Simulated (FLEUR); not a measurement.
# Magnetic state of FeBiO3 from several starts, part 2 of 2

Aim: find out whether FeBiO3 carries moments, and which collinear order costs least.

FLEUR MaX-R8.1; PBE with U = 4.5 eV on Fe d; all-electron FLAPW, Dirac cores, scalar-relativistic bands.

So far. Step 2 (Start 1: ferro ++): After 21 cycles the largest moment stands at 4.29 μB.

## 3. Order 2, typed as antiferro +-

Another pattern of signs weighs the neighbour shells otherwise.

Input file inp.xml:

```
<?xml version="1.0" encoding="UTF-8" standalone="no"?>
<fleurInput fleurInputVersion="0.39">
   <comment>
      FeBiO3
   </comment>
   <calculationSetup>
      <cutoffs Kmax="4.4" Gmax="13.2" GmaxXC="13.2" numbands="0"/>
      <scfLoop itmax="120" minDistance="0.0001" maxIterBroyd="15" imix="Anderson" alpha="0.05" precondParam="0.0" spinf="2.0" sdNocoIR="T"/>
      <coreElectrons ctail="T" frcor="F" kcrel="0" coretail_lmax="0"/>
      <xcFunctional name="pbe" relativisticCorrections="F"/>
      <magnetism jspins="2"/>
      <soc l_soc="F" theta="0.0" phi="0.0" spav="F"/>
      <expertModes spex="0" secvar="F"/>
      <geometryOptimization l_f="F" forcealpha="1.0" forcemix="BFGS" epsdisp="0.00001" epsforce="0.00001"/>
      <ldaU l_linMix="F" mixParam="0.05" spinf="1.0"/>
   </calculationSetup>
   <cell>
      <bzIntegration valenceElectrons="98.0" mode="hist" fermiSmearingEnergy="0.00183747">
         <kPointListSelection listName="default-1"/>
         <xi:include xmlns:xi="http://www.w3.org/2001/XInclude" href="kpts.xml"> </xi:include>
      </bzIntegration>
      <xi:include xmlns:xi="http://www.w3.org/2001/XInclude" href="sym.xml"> </xi:include>
      <bulkLattice scale="1.0">
         <bravaisMatrix>
            <row-1>    5.2795168469074802     3.0481304728061547     8.7349440565275120</row-1>
            <row-2>   -5.2795168469074802     3.0481304728061547     8.7349440565275120</row-2>
            <row-3>    0.0000000000000000    -6.0962609454800285     8.7349440565842045</row-3>
         </bravaisMatrix>
      </bulkLattice>
   </cell>
   <atomSpecies>
      <species name="Iron (Fe) 4.001" element="Fe" atomicNumber="26">
         <mtSphere radius="2.28" gridPoints="753" logIncrement="0.016"/>
         <atomicCutoffs lmax="8" lnonsphr="6"/>
         <electronConfig flipSpins="F">
            <coreConfig>(1s1/2) (2s1/2) (2p1/2) (2p3/2)</coreConfig>
            <valenceConfig>(3s1/2) (3p1/2) (3p3/2) (4s1/2) (3d3/2) (3d5/2)</valenceConfig>
            <stateOccupation state="(3d3/2)" spinUp="2.0" spinDown="0.4"/>
            <stateOccupation state="(3d5/2)" spinUp="3.0" spinDown="0.6"/>
         </electronConfig>
         <energyParameters s="4" p="4" d="3" f="4"/>
         <ldaU l="2" U="4.5" J="0.0" l_amf="F"/>
         <lo type="SCLO" l="0" n="3" eDeriv="0"/>
         <lo type="SCLO" l="1" n="3" eDeriv="0"/>
      </species>
      <species name="Iron (Fe) -4.001" element="Fe" atomicNumber="26">
         <mtSphere radius="2.28" gridPoints="753" logIncrement="0.016"/>
         <atomicCutoffs lmax="8" lnonsphr="6"/>
         <electronConfig flipSpins="F">
            <coreConfig>(1s1/2) (2s1/2) (2p1/2) (2p3/2)</coreConfig>
            <valenceConfig>(3s1/2) (3p1/2) (3p3/2) (4s1/2) (3d3/2) (3d5/2)</valenceConfig>
            <stateOccupation state="(3d3/2)" spinUp="0.4" spinDown="2.0"/>
            <stateOccupation state="(3d5/2)" spinUp="0.6" spinDown="3.0"/>
         </electronConfig>
         <energyParameters s="4" p="4" d="3" f="4"/>
         <ldaU l="2" U="4.5" J="0.0" l_amf="F"/>
         <lo type="SCLO" l="0" n="3" eDeriv="0"/>
         <lo type="SCLO" l="1" n="3" eDeriv="0"/>
      </species>
      <species name="Bismuth (Bi)" element="Bi" atomicNumber="83">
         <mtSphere radius="2.8" gridPoints="925" logIncrement="0.015"/>
         <atomicCutoffs lmax="10" lnonsphr="8"/>
         <electronConfig flipSpins="F">
            <coreConfig>(1s1/2) (2s1/2) (2p1/2) (2p3/2) (3s1/2) (3p1/2) (3p3/2) (4s1/2) (3d3/2) (3d5/2) (4p1/2) (4p3/2) (5s1/2) (4d3/2) (4d5/2) (5p1/2) (5p3/2) (4f5/2) (4f7/2)</coreConfig>
            <valenceConfig>(6s1/2) (5d3/2) (5d5/2) (6p1/2) (6p3/2)</valenceConfig>
            <stateOccupation state="(6p1/2)" spinUp="0.500000" spinDown="0.500000"/>
            <stateOccupation state="(6p3/2)" spinUp="1.000000" spinDown="1.000000"/>
         </electronConfig>
         <energyParameters s="6" p="6" d="6" f="5"/>
         <lo type="SCLO" l="2" n="5" eDeriv="0"/>
      </species>
      <species name="Oxygen (O)" element="O" atomicNumber="8">
         <mtSphere radius="1.29" gridPoints="427" logIncrement="0.024"/>
         <atomicCutoffs lmax="6" lnonsphr="4"/>
         <electronConfig flipSpins="F">
            <coreConfig>(1s1/2)</coreConfig>
            <valenceConfig>(2s1/2) (2p1/2) (2p3/2)</valenceConfig>
            <stateOccupation state="(2p1/2)" spinUp="0.666667" spinDown="0.666667"/>
            <stateOccupation state="(2p3/2)" spinUp="1.333333" spinDown="1.333333"/>
         </electronConfig>
         <energyParameters s="2" p="2" d="3" f="4"/>
      </species>
   </atomSpecies>
   <atomGroups>
      <atomGroup species="Iron (Fe) 4.001">
         <relPos label="                   1">.2212000000 .2212000000 .2212000000</relPos>
         <force calculate="T" relaxXYZ="TTT"/>
      </atomGroup>
      <atomGroup species="Iron (Fe) -4.001">
         <relPos label="                   2">-.2788000000 -.2788000000 -.2788000000</relPos>
         <force calculate="T" relaxXYZ="TTT"/>
      </atomGroup>
      <atomGroup species="Bismuth (Bi)">
         <relPos label="                   3">.0000000000 .0000000000 .0000000000</relPos>
         <force calculate="T" relaxXYZ="TTT"/>
      </atomGroup>
      <atomGroup species="Bismuth (Bi)">
         <relPos label="                   4">1.000/2.000 1.000/2.000 1.000/2.000</relPos>
         <force calculate="T" relaxXYZ="TTT"/>
      </atomGroup>
      <atomGroup species="Oxygen (O)">
         <relPos label="                   5">.3973000000 -.4767000000 -.0577000000</relPos>
         <relPos label="                   6">-.0577000000 .3973000000 -.4767000000</relPos>
         <relPos label="                   7">-.4767000000 -.0577000000 .3973000000</relPos>
         <force calculate="T" relaxXYZ="TTT"/>
      </atomGroup>
      <atomGroup species="Oxygen (O)">
         <relPos label="                   8">.4423000000 .0233000000 -.1027000000</relPos>
         <relPos label="                   9">.0233000000 -.1027000000 .4423000000</relPos>
         <relPos label="                  10">-.1027000000 .4423000000 .0233000000</relPos>
         <force calculate="T" relaxXYZ="TTT"/>
      </atomGroup>
   </atomGroups>
   <output dos="F" band="F" slice="F">
      <bandDOS minEnergy="-.5*Htr" maxEnergy="0.5*Htr" sigma="0.015" storeEVData="T"/>
      <plotting iplot="0" polar="F">
         <plot TwoD="T" vec1="  1.0  0.0  0.0" vec2="  0.0  1.0  0.0" vec3="  0.0  0.0  1.0" zero="  0.0  0.0  0.0" file="plot"/>
      </plotting>
      <moessbauerParams electricFieldGradient="F" isomerShift="F" coreHyperfine="F" valenceHyperfine="F"/>
   </output>
</fleurInput>
```

Input file crystal.txt:

```
FeBiO3
&input film=F cartesian=F /
2.79380000000  1.61300118209  4.62233333329
-2.79380000000  1.61300118209  4.62233333329
0.00000000000  -3.22600236411  4.62233333332
1.8897261246
1.0 1.0 1.0

10
26 0.22120000000  0.22120000000  0.22120000000 : 4.001
26 0.72120000000  0.72120000000  0.72120000000 : -4.001
83 0.00000000000  0.00000000000  0.00000000000
83 0.50000000000  0.50000000000  0.50000000000
8 0.39730000000  0.52330000000  0.94230000000
8 0.94230000000  0.39730000000  0.52330000000
8 0.52330000000  0.94230000000  0.39730000000
8 0.44230000000  0.02330000000  0.89730000000
8 0.02330000000  0.89730000000  0.44230000000
8 0.89730000000  0.44230000000  0.02330000000

&kpt div1=6 div2=6 div3=6 gamma=T /
```

Run with:

```console
> OMP_NUM_THREADS=1 inpgen -f crystal.txt > inpgen.log  # inp.xml is then edited as shown
> OMP_NUM_THREADS=1 mpirun -n 8 fleur_MPI > fleur.log
```

The log of the run:

```text
[banner, memory and clock lines left out]
Welcome to FLEUR        (www.flapw.de)
      MaX-Release 8.1          (www.max-centre.eu)

 ========== k-point set info ==========
 Selected k-point list: default-1
 k-point list type: mesh
 6 x 6 x 6
 Number of k points: 40

 ------------Calculation Setup---------------------------
 Number of PE/node        :            8
 Number of OMP-threads    :            1
 k-points in parallel     :            8
 pe's per k-point         :            1
 No of k-point loops      :            5
 Eigenvalue solver        :       lapack
 Number of basis functions:         1343
 Approximate size of matrices (H+S) per k-point:         0.054 GB
 no density matrix found ... skipping LDA+U
 Reset of history
 Iteration:     1   Distance:      26.88932478 me/bohr^3
 Iteration:     2   Distance:      23.58188297 me/bohr^3
 Iteration:     3   Distance:      19.72568354 me/bohr^3
 Iteration:     4   Distance:       9.24780055 me/bohr^3
 Iteration:     5   Distance:       8.95798790 me/bohr^3
 Iteration:     6   Distance:       5.29607353 me/bohr^3
 Iteration:     7   Distance:       3.54813045 me/bohr^3
 Iteration:     8   Distance:       0.99930036 me/bohr^3
 Iteration:     9   Distance:       1.31073503 me/bohr^3
 Iteration:    10   Distance:       0.48936448 me/bohr^3
 Iteration:    11   Distance:       0.33982635 me/bohr^3
 Iteration:    12   Distance:       0.08337180 me/bohr^3
 Iteration:    13   Distance:       0.03023086 me/bohr^3
 Iteration:    14   Distance:       0.02526128 me/bohr^3
 Iteration:    15   Distance:       0.01579435 me/bohr^3
 Iteration:    16   Distance:       0.00513624 me/bohr^3
 Iteration:    17   Distance:       0.00492539 me/bohr^3
 Iteration:    18   Distance:       0.00309208 me/bohr^3
 Iteration:    19   Distance:       0.00161127 me/bohr^3
 Iteration:    20   Distance:       0.00095545 me/bohr^3
 Iteration:    21   Distance:       0.00036034 me/bohr^3
 Iteration:    22   Distance:       0.00026457 me/bohr^3
 Iteration:    23   Distance:       0.00013023 me/bohr^3
 Iteration:    24   Distance:       0.00004142 me/bohr^3

 ********************************************************************
 Run finished successfully
 Stop message:
   all done
 ********************************************************************

--- out.xml (last complete iteration) ---
<iteration numberForCurrentRun="   24" overallNumber="   24">
         [... left out ...]
         <bandgap value="2.4782412898" units="eV"/>
         <sumValenceSingleParticleEnergies value="-20.2551641133" units="Htr"/>
         <FermiEnergy value="0.4820053726" units="Htr"/>
         <valenceDensity>
            <mtCharges spin="1">
               <mtCharge atomType="1" total="9.3255087" s="1.1608023" p="3.2039098" d="4.9015787" f="0.0428303"/>
               <mtCharge atomType="2" total="5.1753013" s="1.1484579" p="3.1917921" d="0.7738628" f="0.0443600"/>
               <mtCharge atomType="3" total="6.5257333" s="0.8648277" p="0.5069051" d="5.0657302" f="0.0625467"/>
               <mtCharge atomType="4" total="6.5308881" s="0.8637815" p="0.5125742" d="5.0653058" f="0.0629998"/>
               <mtCharge atomType="5" total="2.0442333" s="0.6429956" p="1.3994729" d="0.0015662" f="0.0001646"/>
               <mtCharge atomType="6" total="2.0059543" s="0.6413079" p="1.3632277" d="0.0012745" f="0.0001205"/>
            </mtCharges>
            <mtCharges spin="2">
               <mtCharge atomType="1" total="5.1752666" s="1.1484414" p="3.1917699" d="0.7738623" f="0.0443618"/>
               <mtCharge atomType="2" total="9.3255009" s="1.1608042" p="3.2039134" d="4.9015676" f="0.0428289"/>
               <mtCharge atomType="3" total="6.5309053" s="0.8637828" p="0.5125850" d="5.0653086" f="0.0630016"/>
               <mtCharge atomType="4" total="6.5257212" s="0.8648270" p="0.5068978" d="5.0657282" f="0.0625452"/>
               <mtCharge atomType="5" total="2.0059661" s="0.6413085" p="1.3632388" d="0.0012745" f="0.0001205"/>
               <mtCharge atomType="6" total="2.0442466" s="0.6429962" p="1.3994856" d="0.0015662" f="0.0001646"/>
            </mtCharges>
            <spinDependentCharge spin="1" total="49.0000000" interstitial="9.2920055" mtSpheres="39.7079945"/>
            <spinDependentCharge spin="2" total="49.0000000" interstitial="9.2919679" mtSpheres="39.7080321"/>
            <totalCharge value="98.0000000000"/>
         </valenceDensity>
         [... left out ...]
         <magneticMomentsInMTSpheres units="muBohr">
            <globalMagMoment atomType="1" vec="0.00000   0.00000   4.15024"/>
            <localMagMoment atomType="1" vec="0.00000   0.00000   4.15024"/>
            <globalMagMoment atomType="2" vec="0.00000   0.00000  -4.15020"/>
            <localMagMoment atomType="2" vec="0.00000   0.00000  -4.15020"/>
            <globalMagMoment atomType="3" vec="0.00000   0.00000  -0.00517"/>
            <localMagMoment atomType="3" vec="0.00000   0.00000  -0.00517"/>
            <globalMagMoment atomType="4" vec="0.00000   0.00000   0.00517"/>
            <localMagMoment atomType="4" vec="0.00000   0.00000   0.00517"/>
            <globalMagMoment atomType="5" vec="0.00000   0.00000   0.03827"/>
            <localMagMoment atomType="5" vec="0.00000   0.00000   0.03827"/>
            <globalMagMoment atomType="6" vec="0.00000   0.00000  -0.03829"/>
            <localMagMoment atomType="6" vec="0.00000   0.00000  -0.03829"/>
         </magneticMomentsInMTSpheres>
         [... left out ...]
         <totalEnergy value="   -46160.0138257649" units="Htr">
            <sumOfEigenvalues value="   -28380.0329084106">
               <coreElectrons value="-28359.7777442972"/>
               <valenceElectrons value="-20.2551641133"/>
            </sumOfEigenvalues>
            <densityCoulombPotentialIntegral value="-80648.7770550519"/>
            <densityEffectivePotentialIntegral value="-81903.8408894381"/>
            <chargeDenXCDenIntegral value="-960.6708152301"/>
            <FockExchangeEnergyValence value="0.0000000000"/>
            <FockExchangeEnergyCore value="0.0000000000"/>
         [... left out ...]
            <dftUCorrection value="-0.8207527392"/>
            <tkbTimesEntropy value="0.0000000000"/>
            <freeEnergy value="-46160.0138257649"/>
            <extrapolationTo0K value="-46160.0138257649"/>
         </totalEnergy>
         [... left out ...]
         <ldaUDensityMatrixConvergence>
            <distance spin="1" distance="0.000001"/>
            <distance spin="2" distance="0.000001"/>
         </ldaUDensityMatrixConvergence>
         <densityConvergence units="me/bohr^3">
            <chargeDensity spin="1" distance="0.0000256948"/>
            <chargeDensity spin="2" distance="0.0000249023"/>
            <overallChargeDensity distance="0.0000414207"/>
            <spinDensity distance="0.0000290692"/>
         </densityConvergence>
      </iteration>
```

Elapsed: 9.3 min, on 8 MPI ranks of Arm Neoverse V2, shared host; peak memory 1.7 GiB.

Spin moment in the muffin-tin sphere by atom:

| atom | spin moment in the muffin-tin sphere (μB) |
| --- | --- |
| Fe1 | 4.15 |
| Fe2 | -4.15 |
| Bi3 | -0.01 |
| Bi4 | 0.01 |
| O5 | 0.04 |
| O6 | 0.04 |
| O7 | 0.04 |
| O8 | -0.04 |
| O9 | -0.04 |
| O10 | -0.04 |

Numbers from this step:

```yaml
free_energy: -1256077.9653 eV
program_s_band_gap_on_this_mesh_in_a_metal_only_a_level_spacing: 2.478 eV
magnetization: 0 μB
final_state: antiferromagnetic
```

It lies 233 meV a seeded atom under the first start, and its largest moment is 4.15 μB against 4.29 μB.

## 4. Start 3: no spin polarisation

A spinless run shows what the cell costs with no moments; under a U that can hold a penalty on part-filled orbitals beside the lost exchange.

inp.xml: that of step 3 with these lines changed.

```diff
@@ -10,3 +10,3 @@
       <xcFunctional name="pbe" relativisticCorrections="F"/>
-      <magnetism jspins="2"/>
+      <magnetism jspins="1"/>
       <soc l_soc="F" theta="0.0" phi="0.0" spav="F"/>
@@ -31,3 +31,3 @@
    <atomSpecies>
-      <species name="Iron (Fe) 4.001" element="Fe" atomicNumber="26">
+      <species name="Iron (Fe)" element="Fe" atomicNumber="26">
          <mtSphere radius="2.28" gridPoints="753" logIncrement="0.016"/>
@@ -37,18 +37,4 @@
             <valenceConfig>(3s1/2) (3p1/2) (3p3/2) (4s1/2) (3d3/2) (3d5/2)</valenceConfig>
-            <stateOccupation state="(3d3/2)" spinUp="2.0" spinDown="0.4"/>
-            <stateOccupation state="(3d5/2)" spinUp="3.0" spinDown="0.6"/>
-         </electronConfig>
-         <energyParameters s="4" p="4" d="3" f="4"/>
-         <ldaU l="2" U="4.5" J="0.0" l_amf="F"/>
-         <lo type="SCLO" l="0" n="3" eDeriv="0"/>
-         <lo type="SCLO" l="1" n="3" eDeriv="0"/>
-      </species>
-      <species name="Iron (Fe) -4.001" element="Fe" atomicNumber="26">
-         <mtSphere radius="2.28" gridPoints="753" logIncrement="0.016"/>
-         <atomicCutoffs lmax="8" lnonsphr="6"/>
-         <electronConfig flipSpins="F">
-            <coreConfig>(1s1/2) (2s1/2) (2p1/2) (2p3/2)</coreConfig>
-            <valenceConfig>(3s1/2) (3p1/2) (3p3/2) (4s1/2) (3d3/2) (3d5/2)</valenceConfig>
-            <stateOccupation state="(3d3/2)" spinUp="0.4" spinDown="2.0"/>
-            <stateOccupation state="(3d5/2)" spinUp="0.6" spinDown="3.0"/>
+            <stateOccupation state="(3d3/2)" spinUp="1.200000" spinDown="1.200000"/>
+            <stateOccupation state="(3d5/2)" spinUp="1.800000" spinDown="1.800000"/>
          </electronConfig>
@@ -84,7 +70,4 @@
    <atomGroups>
-      <atomGroup species="Iron (Fe) 4.001">
+      <atomGroup species="Iron (Fe)">
          <relPos label="                   1">.2212000000 .2212000000 .2212000000</relPos>
-         <force calculate="T" relaxXYZ="TTT"/>
-      </atomGroup>
-      <atomGroup species="Iron (Fe) -4.001">
          <relPos label="                   2">-.2788000000 -.2788000000 -.2788000000</relPos>
@@ -94,5 +77,2 @@
          <relPos label="                   3">.0000000000 .0000000000 .0000000000</relPos>
-         <force calculate="T" relaxXYZ="TTT"/>
-      </atomGroup>
-      <atomGroup species="Bismuth (Bi)">
          <relPos label="                   4">1.000/2.000 1.000/2.000 1.000/2.000</relPos>
@@ -104,5 +84,2 @@
          <relPos label="                   7">-.4767000000 -.0577000000 .3973000000</relPos>
-         <force calculate="T" relaxXYZ="TTT"/>
-      </atomGroup>
-      <atomGroup species="Oxygen (O)">
          <relPos label="                   8">.4423000000 .0233000000 -.1027000000</relPos>
```

crystal.txt: that of step 3 with these lines changed.

```diff
@@ -9,4 +9,4 @@
 10
-26 0.22120000000  0.22120000000  0.22120000000 : 4.001
-26 0.72120000000  0.72120000000  0.72120000000 : -4.001
+26 0.22120000000  0.22120000000  0.22120000000
+26 0.72120000000  0.72120000000  0.72120000000
 83 0.00000000000  0.00000000000  0.00000000000
```

The log of the run:

```text
[banner, memory and clock lines left out]
Welcome to FLEUR        (www.flapw.de)
      MaX-Release 8.1          (www.max-centre.eu)

 ========== k-point set info ==========
 Selected k-point list: default-1
 k-point list type: mesh
 6 x 6 x 6
 Number of k points: 32

 [... set-up left out ...]
 no density matrix found ... skipping LDA+U
 Reset of history
 Iteration:     1   Distance:      32.28148840 me/bohr^3
 Iteration:     2   Distance:      33.36888264 me/bohr^3
 Iteration:     3   Distance:      30.60379945 me/bohr^3
 Iteration:     4   Distance:      19.11315658 me/bohr^3
[...]
<sumOfEigenvalues value="   -28382.3405734815">
               <coreElectrons value="-28362.5953380684"/>
               <valenceElectrons value="-19.7452354131"/>
            </sumOfEigenvalues>
         [... left out ...]
            <freeEnergy value="-46159.8159559025"/>
            <extrapolationTo0K value="-46159.8151366169"/>
         </totalEnergy>
         [... left out ...]
         <ldaUDensityMatrixConvergence>
            <distance spin="1" distance="0.000007"/>
         </ldaUDensityMatrixConvergence>
         <densityConvergence units="me/bohr^3">
            <chargeDensity spin="1" distance="0.0000807337"/>
         </densityConvergence>
      </iteration>
```

Elapsed: 6.2 min, on 8 MPI ranks; peak memory 1.1 GiB; 49 min of CPU time.

This step gave:

```yaml
free_energy: -1256072.5810 eV
program_s_band_gap_on_this_mesh_in_a_metal_only_a_level_spacing: 0.006147 eV
final_state: non-magnetic (no spin polarisation)
```

It lies 2459 meV a seeded atom over the first start.

## 5. Energies of the orders

Free energies are divided by the number of seeded atoms.

Orders:

| start | final state | typed order kept | energy over the lowest (meV a seeded atom) | largest sphere moment (μB) | net moment (μB a primitive cell) | mesh matched | CPU time (s) |
| --- | --- | --- | --- | --- | --- | --- | --- |
| ferro ++ | ferromagnetic | yes | 233.4 | 4.285 | 10 | yes | 3042 |
| antiferro +- | antiferromagnetic | yes | 0 | 4.15 | 0 | yes | 4472 |
| no spin polarisation | non-magnetic | - | 2692 | 0 | 0 | yes | 2965 |

## 6. What came out

| Item | Value |
| --- | --- |
| lowest state found | antiferromagnetic (typed antiferro +-) |
| largest site spin moment | 4.15 μB |
| next finished state | ferromagnetic, 233 meV a seeded atom higher |
| spinless run over the lowest (under a U no clean measure of the moments) | 2692 meV a seeded atom |

**Reading.** The lowest state found is antiferromagnetic, reached from the start antiferro +-, with moments up to 4.15 μB. The next finished state costs 233 meV a seeded atom. Under a U a spinless run can be left with part-filled orbitals, which the U penalises, or fall into a low-spin state, so its energy is no clean measure of what the moments gain. This is the lowest of 3 finished starts, no proof of the ground state.

[Logs and program files are shortened in this print: banners, set-up blocks, solver, clock and traceback lines can be left out without a mark of their own.]

[Logs are printed without paths, hosts, clocks, repeated set-up lines and the standing remarks that a program may print on its own settings, such as how far it seeks lower states.]

[Hosts, paths, dates, database ids (printed as entryN), source tags and the programs' standing remarks are cut or masked in the printed files.]

[Where a cell is said to come from a database of computed structures, the database is the Materials Project.]
